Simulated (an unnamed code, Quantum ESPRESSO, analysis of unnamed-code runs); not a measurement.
# Cost and accuracy of the highest mode of the displaced atoms of H_i in LaVO₄ (I4_1/amd)

How far must the settings be pushed before the highest mode of the displaced atoms of H_i (+1) in LaVO₄ (I4_1/amd) settles, and what does each step cost?

Plane-wave PAW DFT in the unnamed code at the zone centre of each supercell. After a relaxation a few atoms at the defect (those nearest to its light atom or its centre) are displaced, the others held, and the harmonic modes are solved. Times come from shared hosts of several kinds and count the displaced-atom runs alone. These are calculated values, not measurements.

The space group named is that of the starting entry; the relaxed host can have a higher one. Starting site of the defect: antibonding, by O. In the base set-up the atom that carries the highest mode (H) ends with O at 1.01, O at 1.85, V at 2.33, O at 2.56, V at 2.67, O at 2.70 and O at 2.73 Å as nearest neighbours. The structures are local minima reached from one kind of start; other sites or distortions can lie lower, and none is compared here.

**1. Size of the cell**

Images of the defect overlap, and the zone centre samples the host's bands coarsely; both fade as cells grow, though unevenly, since the sampling depends on the cell's shape. All at PBEsol, 420 eV.

```tsv
host atoms (repeat)	highest modes (cm⁻¹)	highest lies on	atoms displaced	wall time × threads	note
24 (6.5 Å)	2922, 1050, 817	H25, share 0.94	5	30 s × 4	
48 (9.9 Å)	3027, 1014, 784	H49, share 0.94	5	71 s × 4	
96 (12.4 Å)	2989, 1026, 799	H97, share 0.94	5	6.4 min × 4	
144 (12.4 Å)	3014, 1022, 789	H145, share 0.94	5	35 min × 4
```

Over cells of 24 to 144 atoms the highest mode of the displaced atoms lies between 2922 and 3027 cm⁻¹, ends at 3014 and is still moving by 25 cm⁻¹ between the last two steps. It doesn't move in one direction.

**2. Plane-wave cutoff**

The host’s cell is kept, and all else is run anew at each cutoff; differences of energies settle sooner than total energies. 48 host atoms, PBEsol.

```tsv
cutoff (eV)	highest modes (cm⁻¹)	highest lies on	atoms displaced	wall time × threads	note
420	3027, 1014, 784	H49, share 0.94	5	71 s × 4	
520	3034, 1012, 782	H49, share 0.94	5	2.6 min × 4	
700	3027, 1014, 784	H49, share 0.94	5	2.3 min × 4
```

Against the cutoff it is within about 10 cm⁻¹ of the last value from 420 eV on. The lowest cutoff compared, 420 eV, is off by 0 cm⁻¹.

**3. Functional**

Each functional has its own host cell and relaxed structures. 48 host atoms. r2SCAN runs at 500 eV.

```tsv
functional	highest modes (cm⁻¹)	highest lies on	atoms displaced	wall time × threads	note
LDA	2702, 1069, 895	H49, share 0.93	6	78 s × 4	
PBEsol	3027, 1014, 784	H49, share 0.94	5	71 s × 4	
r2SCAN	3409, 992, 772	H49, share 0.94	5	5.4 min × 4	grid coarser than the program advises
```

The functionals span 707 cm⁻¹, from LDA (2702) to r2SCAN (3409).

**4. Another program**

The same cell of 48 host atoms and the same functional (PBEsol) in Quantum ESPRESSO 7.5, with its own relaxed host cell, other potentials and other cutoffs, and force constants from separate displaced runs.

```tsv
program, potentials	highest modes (cm⁻¹)	highest lies on	atoms displaced	wall time × threads	note
unnamed code, own PAW	3027, 1014, 784	H49, share 0.94	5	71 s × 4	
Quantum ESPRESSO, GBRV 1.5 PBEsol, 45 Ry	2190, 1622, 670	H49, share 0.90	5	–	unlike the base (H has O 1.06, O 1.45, La 2.28, La 2.29 Å)
```

**5. Number of displaced atoms**

A local mode needs only the atoms that take part in it. 48 host atoms, PBEsol.

```tsv
asked for	highest modes (cm⁻¹)	highest lies on	atoms displaced	wall time × threads	note
1	2933, 988, 751	H49, share 1.00	1	39 s × 4	
2	3026, 1010, 766	H49, share 0.94	2	70 s × 4	
4	3027, 1014, 783	H49, share 0.94	4	2.3 min × 4	
5	3027, 1014, 784	H49, share 0.94	5	71 s × 4	
8	3027, 1018, 891	H49, share 0.94	8	4.5 min × 4	
14	3027, 1019, 894	H49, share 0.94	14	7.9 min × 4
```

Against the number of displaced atoms the highest mode is within about 10 cm⁻¹ of the last value from 2 atoms on. The lower modes can settle later.

**6. Results**

```
highest mode of the displaced atoms, largest cell compared (144 atoms, PBEsol) : 3014 cm⁻¹
spread over the cutoffs                                                        : 7 cm⁻¹
spread over these functionals                                                  : 707 cm⁻¹
```

Among the rows shown, the highest mode of the displaced atoms spans, largest first: the local or semilocal functional (707 cm⁻¹), the cell (size and shape) (105 cm⁻¹), the number of displaced atoms (94 cm⁻¹) and the cutoff (7 cm⁻¹). Each range rests on a few rows, one of which can set it, so near ranges are not ranked by this. Harmonic modes with the far atoms held. The modes aren't set against the host's spectrum here; a mode inside it is discrete only because the far atoms are held. Rows marked as unlike the base differ from it in neighbours, bond lengths or modes: another site, or the same one much changed. They are left out of the comparisons, so the ranges can understate what a setting does, and which structure lies lower wasn't compared. The number of displaced atoms differs between some rows, which moves the lower modes more than the highest. 2 more set-ups of this series ran and are not shown (cutoff 280, cutoff 340): failed, did not pass the tests of state used here, repeated a row, stood alone in its kind, or finished and is held back. With them the ranges can be wider and the order can change.

Measured cost of this study's runs, whether or not they are used above, on shared hosts:

| program | run | level | formula | atoms | charge | k-mesh | cutoff | hardware | runs | wall time |
| --- | --- | --- | --- | --- | --- | --- | --- | --- | --- | --- |
| unnamed code | SCF | PBEsol | LaVO4 | 12 to 144 | 0 | 1×1×1 to 6×6×6 | 420 eV | 4 threads of Arm Neoverse V1 | 4 | 4.4 to 50 s each |
| unnamed code | relaxation of atoms | PBEsol | LaVO4; La24V24HO96; La8V8HO32 | 36 to 145 | 0 to +1 | 1×1×1 to 2×2×1 | 420 eV | 4 threads of Arm Neoverse V1 | 6 | 14 s to 21 min each |
| unnamed code | write-host-input (post-processing) | PBEsol | LaVO4 | 12 | 0 | – | – | 4 threads of Arm Neoverse V1 | 3 | 0.73 to 0.8 s each |
| unnamed code | SCF, from a saved state | PBEsol | La24V24HO96; La8V8HO32 | 49 to 145 | +1 | 1×1×1 | 420 eV | 4 threads of Arm Neoverse V1 | 2 | 5.5 to 61 s each |
| unnamed code | SCF, from a saved state | PBEsol, spin-polarised | La24V24HO96; La8V8HO32 | 49 to 145 | 0 | 1×1×1 | 420 eV | 4 threads of Arm Neoverse V1 | 2 | 24 s to 4.7 min each |
| unnamed code | SCF and bands | PBEsol | LaVO4 | 12 | 0 | 6×6×6 | 420 eV | 4 threads of Arm Neoverse V1 | 2 | 19 to 23 s each |
| unnamed code | place-levels (post-processing) | PBEsol | La24V24HO96; La8V8HO32 | 49 to 145 | 0 | – | – | 4 threads of Arm Neoverse V1 | 2 | 0.17 to 0.24 s each |
| unnamed code | DFPT phonons | PBEsol | LaVO4 | 12 | 0 | 5×5×5 | 420 eV | 4 threads of Arm Neoverse V1 | 1 | 7.4 min |
| unnamed code | phonons of some atoms, from a saved state | PBEsol | La24V24HO96; La8V8HO32 | 49 to 145 | +1 | 1×1×1 | 420 eV | 4 threads of Arm Neoverse V1 | 6 | 39 s to 35 min each |
| unnamed code | cell relaxation | PBEsol | LaVO4 | 12 | 0 | 6×6×6 | 420 eV | 8 threads of Intel Xeon Platinum 8375C at 2.90GHz (Ice Lake) | 1 | 16 s |
| unnamed code | DFPT phonons | PBEsol | LaVO4 | 12 | 0 | 5×5×5 | 420 eV | 8 threads of Intel Xeon Platinum 8375C at 2.90GHz (Ice Lake) | 1 | 2.3 min |
| unnamed code | SCF | PBEsol | LaVO4 | 12 to 48 | 0 | 1×1×1 to 6×6×6 | 420 eV to 520 eV | 4 threads of Intel Xeon Platinum 8488C (Sapphire Rapids) | 6 | 0.83 to 10 s each |
| unnamed code | relaxation of atoms | PBEsol | various | 12 to 97 | 0 to +1 | 1×1×1 to 2×2×2 | 420 eV to 520 eV | 4 threads of Intel Xeon Platinum 8488C (Sapphire Rapids) | 10 | 1.4 s to 5.2 min each |
| unnamed code | write-host-input (post-processing) | PBEsol | LaVO4 | 12 | 0 | – | – | 4 threads of Intel Xeon Platinum 8488C (Sapphire Rapids) | 5 | 0.54 to 0.66 s each |
| unnamed code | SCF, from a saved state | PBEsol | La8V8HO32; La16V16HO64; La4V4HO16 | 25 to 97 | +1 | 1×1×1 to 2×2×2 | 420 eV to 520 eV | 4 threads of Intel Xeon Platinum 8488C (Sapphire Rapids) | 3 | 4.4 to 12 s each |
| unnamed code | SCF, from a saved state | PBEsol, spin-polarised | La8V8HO32; La16V16HO64; La4V4HO16 | 25 to 97 | 0 | 1×1×1 to 2×2×2 | 420 eV to 520 eV | 4 threads of Intel Xeon Platinum 8488C (Sapphire Rapids) | 3 | 19 to 54 s each |
| unnamed code | SCF and bands | PBEsol | LaVO4 | 12 | 0 | 2×2×2 to 6×6×6 | 420 eV to 520 eV | 4 threads of Intel Xeon Platinum 8488C (Sapphire Rapids) | 4 | 9.1 to 17 s each |
| unnamed code | place-levels (post-processing) | PBEsol | La8V8HO32; La16V16HO64; La4V4HO16 | 25 to 97 | 0 | – | – | 4 threads of Intel Xeon Platinum 8488C (Sapphire Rapids) | 4 | 0.06 to 0.15 s each |
| unnamed code | phonons of some atoms, from a saved state | PBEsol | La8V8HO32; La16V16HO64; La4V4HO16 | 25 to 97 | +1 | 1×1×1 | 420 eV to 520 eV | 4 threads of Intel Xeon Platinum 8488C (Sapphire Rapids) | 3 | 30 s to 6.4 min each |
| unnamed code | relaxation of atoms | PBEsol | La8V8HO32; LaVO4 | 48 to 49 | 0 to +1 | 1×1×1 | 420 eV to 700 eV | 4 threads of Intel Xeon 6975P-C (Granite Rapids) | 6 | 5.8 to 96 s each |
| unnamed code | write-host-input (post-processing) | PBEsol | LaVO4 | 12 | 0 | – | – | 4 threads of Intel Xeon 6975P-C (Granite Rapids) | 4 | 0.41 to 0.48 s each |
| unnamed code | SCF, from a saved state | PBEsol | La8V8HO32 | 49 | +1 | 1×1×1 | 420 eV to 700 eV | 4 threads of Intel Xeon 6975P-C (Granite Rapids) | 2 | 2.6 to 4.5 s each |
| unnamed code | SCF, from a saved state | PBEsol, spin-polarised | La8V8HO32 | 49 | 0 | 1×1×1 | 420 eV to 700 eV | 4 threads of Intel Xeon 6975P-C (Granite Rapids) | 2 | 11 to 19 s each |
| unnamed code | SCF | PBEsol | LaVO4 | 12 to 48 | 0 | 1×1×1 to 6×6×6 | 420 eV to 700 eV | 4 threads of Intel Xeon 6975P-C (Granite Rapids) | 4 | 3.2 to 7.1 s each |
| unnamed code | SCF and bands | PBEsol | LaVO4 | 12 | 0 | 6×6×6 | 420 eV to 700 eV | 4 threads of Intel Xeon 6975P-C (Granite Rapids) | 2 | 9.2 to 17 s each |
| unnamed code | place-levels (post-processing) | PBEsol | La8V8HO32 | 49 | 0 | – | – | 4 threads of Intel Xeon 6975P-C (Granite Rapids) | 2 | 0.11 to 0.12 s each |
| unnamed code | phonons of some atoms, from a saved state | PBEsol | La8V8HO32 | 49 | +1 | 1×1×1 | 420 eV to 700 eV | 4 threads of Intel Xeon 6975P-C (Granite Rapids) | 2 | 71 s to 2.3 min each |
| unnamed code | SCF | PBEsol | LaVO4 | 12 to 96 | 0 | 1×1×1 to 6×6×6 | 420 eV | 4 threads of Arm Neoverse V2 | 4 | 2.7 to 18 s each |
| unnamed code | relaxation of atoms | PBEsol | LaVO4 | 48 | 0 | 1×1×1 | 420 eV | 4 threads of Arm Neoverse V2 | 1 | 23 s |
| unnamed code | relaxation of atoms | LDA | La8V8HO32; LaVO4 | 48 to 49 | 0 to +1 | 1×1×1 | 420 eV | 4 threads of Intel Xeon 6975P-C (Granite Rapids) | 2 | 5.3 to 57 s each |
| unnamed code | cell relaxation | LDA | LaVO4 | 12 | 0 | 6×6×6 | 420 eV | 4 threads of Arm Neoverse N1 | 1 | 1.7 min |
| unnamed code | write-host-input (post-processing) | LDA | LaVO4 | 12 | 0 | – | – | 4 threads of Intel Xeon 6975P-C (Granite Rapids) | 1 | 0.46 s |
| unnamed code | SCF | LDA | LaVO4 | 12 to 48 | 0 | 1×1×1 to 6×6×6 | 420 eV | 4 threads of Arm Neoverse N1 | 2 | 8.1 to 9.6 s each |
| unnamed code | SCF | LDA | La8V8HO32; LaVO4 | 48 to 49 | 0 to +1 | 1×1×1 | 420 eV | 4 threads of Intel Xeon 6975P-C (Granite Rapids) | 2 | 4.2 to 5.2 s each |
| unnamed code | SCF | LDA, spin-polarised | La8V8HO32 | 49 | 0 | 1×1×1 | 420 eV | 4 threads of Intel Xeon 6975P-C (Granite Rapids) | 1 | 12 s |
| unnamed code | relaxation of atoms | LDA | LaVO4 | 48 | 0 | 1×1×1 | 420 eV | 4 threads of Arm Neoverse N1 | 1 | 39 s |
| unnamed code | SCF and bands | LDA | LaVO4 | 12 | 0 | 6×6×6 | 420 eV | 4 threads of Intel Xeon 6975P-C (Granite Rapids) | 1 | 8.8 s |
| unnamed code | place-levels (post-processing) | LDA | La8V8HO32 | 49 | 0 | – | – | 4 threads of Intel Xeon 6975P-C (Granite Rapids) | 1 | 0.13 s |
| unnamed code | DFPT phonons | LDA | LaVO4 | 12 | 0 | 5×5×5 | 420 eV | 4 threads of Intel Xeon 6975P-C (Granite Rapids) | 1 | 3.1 min |
| unnamed code | phonons of some atoms, from a saved state | LDA | La8V8HO32 | 49 | +1 | 1×1×1 | 420 eV | 4 threads of Intel Xeon 6975P-C (Granite Rapids) | 1 | 78 s |
| unnamed code | relaxation of atoms | PBEsol | LaVO4 | 96 | 0 | 1×1×1 | 420 eV | 4 threads of Arm Neoverse N1 | 1 | 2.9 min |
| unnamed code | SCF | r2SCAN | LaVO4 | 12 to 48 | 0 | 1×1×1 to 6×6×6 | 500 eV | 4 threads of Intel Xeon Platinum 8259CL at 2.50GHz (Skylake/Cascade Lake) | 3 | 9.8 to 17 s each |
| unnamed code | relaxation of atoms | r2SCAN | LaVO4; La8V8HO32 | 48 to 49 | 0 to +1 | 1×1×1 | 500 eV | 4 threads of Intel Xeon Platinum 8259CL at 2.50GHz (Skylake/Cascade Lake) | 4 | 23 s to 3.3 min each |
| unnamed code | write-host-input (post-processing) | r2SCAN | LaVO4 | 12 | 0 | – | – | 4 threads of Intel Xeon Platinum 8259CL at 2.50GHz (Skylake/Cascade Lake) | 2 | 1 to 1.2 s each |
| unnamed code | SCF, from a saved state | r2SCAN | La8V8HO32 | 49 | +1 | 1×1×1 | 500 eV | 4 threads of Intel Xeon Platinum 8259CL at 2.50GHz (Skylake/Cascade Lake) | 1 | 9.9 s |
| unnamed code | SCF, from a saved state | r2SCAN, spin-polarised | La8V8HO32 | 49 | 0 | 1×1×1 | 500 eV | 4 threads of Intel Xeon Platinum 8259CL at 2.50GHz (Skylake/Cascade Lake) | 1 | 36 s |
| unnamed code | SCF and bands | r2SCAN | LaVO4 | 12 | 0 | 6×6×6 | 500 eV | 4 threads of Intel Xeon Platinum 8259CL at 2.50GHz (Skylake/Cascade Lake) | 1 | 28 s |
| unnamed code | place-levels (post-processing) | r2SCAN | La8V8HO32 | 49 | 0 | – | – | 4 threads of Intel Xeon Platinum 8259CL at 2.50GHz (Skylake/Cascade Lake) | 1 | 0.25 s |
| unnamed code | phonons of some atoms, from a saved state | r2SCAN | La8V8HO32 | 49 | +1 | 1×1×1 | 500 eV | 4 threads of Intel Xeon Platinum 8259CL at 2.50GHz (Skylake/Cascade Lake) | 1 | 5.4 min |
| unnamed code | cell relaxation | r2SCAN | LaVO4 | 12 | 0 | 6×6×6 | 500 eV | 4 threads of Intel Xeon Platinum 8488C (Sapphire Rapids) | 1 | 42 s |

Each time is that of one step. Some steps read the files of earlier runs, which need not all be listed here.

[Logs are printed without paths, hosts, clocks, repeated set-up lines and the standing remarks that a program may print on its own settings, such as how far it seeks lower states.]

[Hosts, paths, dates, database ids (printed as entryN), source tags and the programs' standing remarks are cut or masked in the printed files.]
